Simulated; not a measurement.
# KNiF3 (Pm-3m): Hubbard U and Hund's J by constrained RPA, part 2 of 2

How strongly is the local Coulomb interaction screened in KNiF3 (Pm-3m)?

Non-magnetic LDA, then constrained RPA, plane waves, PAW.

So far. Step 3 (Constrained RPA: Ni d, bands v4 to c1, 6×6×6 mesh …): On the Ni d shell, screening brings the on-site interaction from 23.2 eV down to U = 8.17 eV.

The database entry behind the starting cell differs from later determinations by our own check (about 0.35 % short), so it need not match the best structure at ambient conditions.

### Step 4. Constrained RPA: Ni d + anion p, bands v13 to c1, 6×6×6 mesh, medium accuracy

Level of this step: constrained RPA on LDA, plane waves, PAW.

input.yaml

```yaml
crystal:
  lattice:
    - [0.0, 0.0, -4.0]
    - [0.0, -4.0, 0.0]
    - [-4.0, 0.0, 0.0]
  atoms:
    - { symbol: K, position: [0.0, 0.0, 0.0] }
    - { symbol: Ni, position: [0.5, 0.5, 0.5] }
    - { symbol: F, position: [0.5, 0.5, 0.0] }
    - { symbol: F, position: [0.0, 0.5, 0.5] }
    - { symbol: F, position: [0.5, 0.0, 0.5] }
kpoints:
  mp_grid: { grid: [6, 6, 6] }
hamiltonian:
  xc: lda
scf:
  occupations: { method: gaussian, width: 0.08 }
  n_extra_bands: 19
  max_iter: 150
  lower_state_search: "off"
output:
  crpa:
    kmesh: [6, 6, 6]
    target_bands: [v13, c1]
    projections: [{ species: Ni, l: d, shell: 3 }, { species: F, l: p, shell: 2 }]
  local_orbitals:
    kmesh: [6, 6, 6]
    orbitals: [{ species: Ni, l: d, shell: 3 }, { species: F, l: p, shell: 2 }]
    window: { bands: [v13, c1] }
    seedname: lo
```

Run with:

```
$ dft run input.yaml --threads 8 --pin off --max-ram 14745MiB --backend cpu --events-out ev --progress --plain --runs-dir out
```

Numbers of over 12 decimals in the logs are rounded to 6 here.

Log:

```text
[...]
Crystal: 5 atoms, lattice volume = 64.000 Å³
Basis set: ecut = 420 eV, 1237 PW (Γ)
Bands: 43, of which v1, the nominal top of the filled ones, is band 24 counted from 1 (23 counted from 0)
Symmetry: 48 space group operations
[...]
k-points: 20 of 216
[...]
SCF iter   1: F=—  HF=-9653.073628 eV  |F-HF|=—  |Δ(HF+E_count)|=         —  Δρ=2.22e-2  dr2=2.00e-1  ethr=1.77e-3  ⟨swp⟩=5.3  Hψ=3717  notcnv=0  defer=160
[...]
SCF iter   8: F=-9653.009357 eV  HF=-9653.009357 eV  |F-HF|=8.71e-10  |Δ(HF+E_count)|=   2.08e-8  Δρ=2.34e-6  dr2=1.82e-9  ethr=2.08e-10  ⟨swp⟩=9.2  Hψ=4124  notcnv=0
SCF 1 converged in 8 iterations: F = -9653.009357 eV  dr2 = 1.82e-9
[...]
cRPA screening: q 1/216
cRPA screening: q 2/216
cRPA screening: q 8/216 (q-point 3)
cRPA screening: q 14/216 (q-point 4)
cRPA screening: q 17/216 (q-point 8)
cRPA screening: q 23/216 (q-point 9)
cRPA screening: q 35/216 (q-point 10)
cRPA screening: q 47/216 (q-point 11)
cRPA screening: q 59/216 (q-point 12)
cRPA screening: q 65/216 (q-point 15)
[...]
cRPA screening: q 198/216 (q-point 89)
cRPA screening: q 204/216 (q-point 94)
cRPA screening: q 210/216 (q-point 95)
cRPA screening: q 216/216 (q-point 130)
SCF converged after 8 iterations
Free energy (F): -9653.009357 eV
[...]
Internal energy: -9653.003718 eV  (E = F + TS)
E sigma→0 (E₀):  -9653.006538 eV
Entropy (-TS):   -0.005639 eV (-1.128 meV/atom)
Fermi energy:    6.484841 eV
[...]
--- Band table (eV; the first three rows and the last of 20) ---
  k-point 0: bands = [... 20 lower, 5.3206, 5.3206, 5.3206, 5.6224, 5.6224, 9.7488, 13.2834, 13.2834, ... 15 higher]
  k-point 1: bands = [... 20 lower, 5.3250, 5.4793, 5.4793, 5.6232, 5.9463, 10.2561, 13.5190, 13.5545, ... 15 higher]
  k-point 2: bands = [... 20 lower, 5.3337, 5.6247, 5.7620, 5.7620, 6.4001, 11.5311, 13.8025, 14.0168, ... 15 higher]
  k-point 19: bands = [... 20 lower, 6.1675, 6.1675, 6.1675, 7.6731, 7.6731, 13.4860, 13.4860, 13.4860, ... 15 higher]
[...]
χ-basis size per q: N_G = 208..251
[...]
Each shell's averages of U are screened by what lies outside the whole window alone: parameters of one model of all the shells.
[...]
screened: U = 11.3891 eV, U' = 9.8313 eV, J = 0.7860 eV
      screened, to within: U = 3.9e-2 eV, U' = 3.9e-2 eV, J = 1.3e-3 eV
      bare: V = 26.6511 eV, V' = 24.7804 eV, J = 0.9309 eV
    Site 2, 2P, 3 of 3 p orbitals (Wannier functions 6, 7, 8; wannier90's mr 1, 2, 3):
      screened: U = 10.0459 eV, U' = 8.3072 eV, J = 0.8597 eV
      screened, to within: U = 2.7e-2 eV, U' = 2.7e-2 eV, J = 1.3e-3 eV
      bare: V = 22.4178 eV, V' = 20.2570 eV, J = 1.0704 eV
    Site 3, 2P, 3 of 3 p orbitals (Wannier functions 9, 10, 11; wannier90's mr 1, 2, 3):
      screened: U = 10.0459 eV, U' = 8.3072 eV, J = 0.8597 eV
      screened, to within: U = 2.7e-2 eV, U' = 2.7e-2 eV, J = 1.3e-3 eV
      bare: V = 22.4178 eV, V' = 20.2570 eV, J = 1.0704 eV
    Site 4, 2P, 3 of 3 p orbitals (Wannier functions 12, 13, 14; wannier90's mr 1, 2, 3):
      screened: U = 10.0459 eV, U' = 8.3072 eV, J = 0.8597 eV
      screened, to within: U = 2.7e-2 eV, U' = 2.7e-2 eV, J = 1.3e-3 eV
      bare: V = 22.4178 eV, V' = 20.2570 eV, J = 1.0704 eV
[...]
```

It took 10 min on 8 threads of Arm Neoverse V2, shared host; peak memory 1.1 GiB; 79 min of CPU time.

Numbers from this step:

| Item | Value |
| --- | --- |
| U | 11.39 eV |
| U prime (inter-orbital) | 9.831 eV |
| J | 0.7860 eV |
| bare V | 26.65 eV |
| bare J | 0.9309 eV |
| stated bound on U | 0.03802 eV |
| U over bare V | 0.4273 |
| electrons in the window | 26.00 |
| head of the constrained inverse dielectric matrix | 0.4615 |
| least eigenvalue of the projection's overlap | 0.7988 |
| target functions | 14 |
| bands in the sums | 50 |
| r.m.s. miss of the model bands | 1.58e-4 eV |
| width of the target bands | 9.012 eV |
| weight of the projected orbitals in the window | 0.9746 |

On the Ni d shell, screening brings the on-site interaction from 26.7 eV down to U = 11.39 eV.

Kanamori averages over each shell's functions. Crpa shells, by row:

```tsv
site	element	shell	orbitals	U (eV)	U' (eV)	J (eV)	bare V (eV)	bare V' (eV)	bare J (eV)	bound on U (eV)
2	Ni	3D	5	11.39	9.831	0.786	26.65	24.78	0.9309	0.03802
3	F	2P	3	10.05	8.307	0.8597	22.42	20.26	1.07	0.02655
4	F	2P	3	10.05	8.307	0.8597	22.42	20.26	1.07	0.02655
5	F	2P	3	10.05	8.307	0.8597	22.42	20.26	1.07	0.02655
```

Projected local orbitals of the target window. The electronic bands at the labelled points (eV, zero at the Fermi level; # counts the bands kept):

```tsv
point	#10	#11	#12	#13	#14
Γ	-1.16	-1.16	-1.16	-0.86	-0.86
halfway	-1.16	-0.86	-0.86	-0.86	-0.29
X	-1.15	-0.86	-0.59	-0.59	0.09
halfway	-0.85	-0.59	-0.57	-0.48	0.62
M	-0.59	-0.59	-0.49	-0.34	1.19
halfway	-0.87	-0.84	-0.69	-0.60	0.17
Γ	-1.16	-1.16	-1.16	-0.86	-0.86
halfway	-0.69	-0.66	-0.66	0.16	0.16
R	-0.32	-0.32	-0.32	1.19	1.19
halfway	-0.67	-0.48	-0.46	0.15	0.75
X	-1.15	-0.86	-0.59	-0.59	0.09
jump to R	-0.32	-0.32	-0.32	1.19	1.19
halfway	-0.46	-0.46	-0.33	0.40	1.19
M	-0.59	-0.59	-0.49	-0.34	1.19
```

The same for Kohn-Sham, solved directly:

```tsv
point	#10	#11	#12	#13	#14
Γ	-1.16	-1.16	-1.16	-0.86	-0.86
X	-1.15	-0.86	-0.59	-0.59	0.09
M	-0.59	-0.59	-0.49	-0.34	1.19
Γ	-1.16	-1.16	-1.16	-0.86	-0.86
R	-0.32	-0.32	-0.32	1.19	1.19
X	-1.15	-0.86	-0.59	-0.59	0.09
R	-0.32	-0.32	-0.32	1.19	1.19
M	-0.59	-0.59	-0.49	-0.34	1.19
```

Onsite levels, by row:

```tsv
orbital	level less Fermi level (eV)
Ni2 dz2	-0.9861
Ni2 dxz	-1.08
Ni2 dyz	-1.08
Ni2 dx2-y2	-0.9861
Ni2 dxy	-1.08
F3 pz	-4.213
F3 px	-5.384
F3 py	-4.213
F4 pz	-5.384
F4 px	-4.213
F4 py	-4.213
F5 pz	-4.213
F5 px	-4.213
F5 py	-5.384
```

Largest distinct elements between sites. Hoppings, by row:

```tsv
from	to	cell	distance (Å)	t (eV)
F4 pz	Ni2 dz2	0 0 0	2	1.337
F5 py	Ni2 dx2-y2	0 -1 0	2	1.158
F5 py	Ni2 dz2	0 -1 0	2	0.6687
F3 pz	Ni2 dxz	0 0 -1	2	0.6348
F5 py	F3 px	0 0 1	2.828	0.3492
F5 pz	F4 py	0 -1 0	2.828	0.1899
F3 py	F5 py	0 1 0	2.828	0.1799
F4 px	F5 px	-1 0 0	2.828	-0.0579
F3 py	F3 py	0 0 -1	4	-0.0454
Ni2 dz2	Ni2 dz2	-1 0 0	4	0.0403
F4 pz	F4 pz	1 0 0	4	-0.0362
Ni2 dx2-y2	Ni2 dx2-y2	0 1 0	4	0.03
```

### Step 5. The windows together

Times are wall times on 8 threads of Arm Neoverse V2, shared host, good to a factor of about two.

```tsv
target	bands	functions	width (eV)	bare V (eV)	U (eV)	U′ (eV)	J (eV)	U/V	time
Ni d	v4–c1	5	2.35	23.24	8.17	6.87	0.65	0.35	2.8 min
Ni d + anion p	v13–c1	14	9.01	26.65	11.39	9.83	0.79	0.43	10 min
```

### Step 6. What came out

| Item | Value |
| --- | --- |
| Ni d | U 8.17 eV, U′ 6.87 eV, J 0.65 eV, bare V 23.2 eV |
| Ni d + anion p | U 11.39 eV, U′ 9.83 eV, J 0.79 eV, bare V 26.7 eV |
| method | constrained RPA on non-magnetic LDA, 6×6×6 mesh, static; search for lower states off |

What this shows: For Ni d, screening cuts the on-site interaction from 23.24 eV to 8.17 eV (35 %), while J goes only from 0.78 eV to 0.65 eV: the monopole is screened far more than the multipoles. U − 2J differs from U′ by +0.001 eV, so the Kanamori relation holds well. U is 3.5 times the width of the target bands. With the window Ni d + anion p U becomes 11.39 eV and the bare V 26.65 eV, so U/V goes from 0.35 to 0.43. The parent state is non-magnetic and the interaction static (zero frequency); U depends on the window and the orbitals, so it belongs to this model alone. The bands cross the Fermi level under this constraint, which need not be the crystal's state: magnetic order, correlation or a lattice distortion may open a gap. A window that holds the anion p bands defines a model with explicit ligands; its U belongs to that model and is not the U of DFT+U.

[Paths, hosts, dates, memory and timing lines, banners, echoed tables and standing remarks are left out of the program output.]

[Logs are printed without paths, hosts, clocks, repeated set-up lines and the standing remarks that a program may print on its own settings, such as how far it seeks lower states.]

[Runs of the session that timed out or met a known fault of the program may be left out.]

[Hosts, paths, dates, database ids (printed as entryN), source tags and the programs' standing remarks are cut or masked in the printed files.]
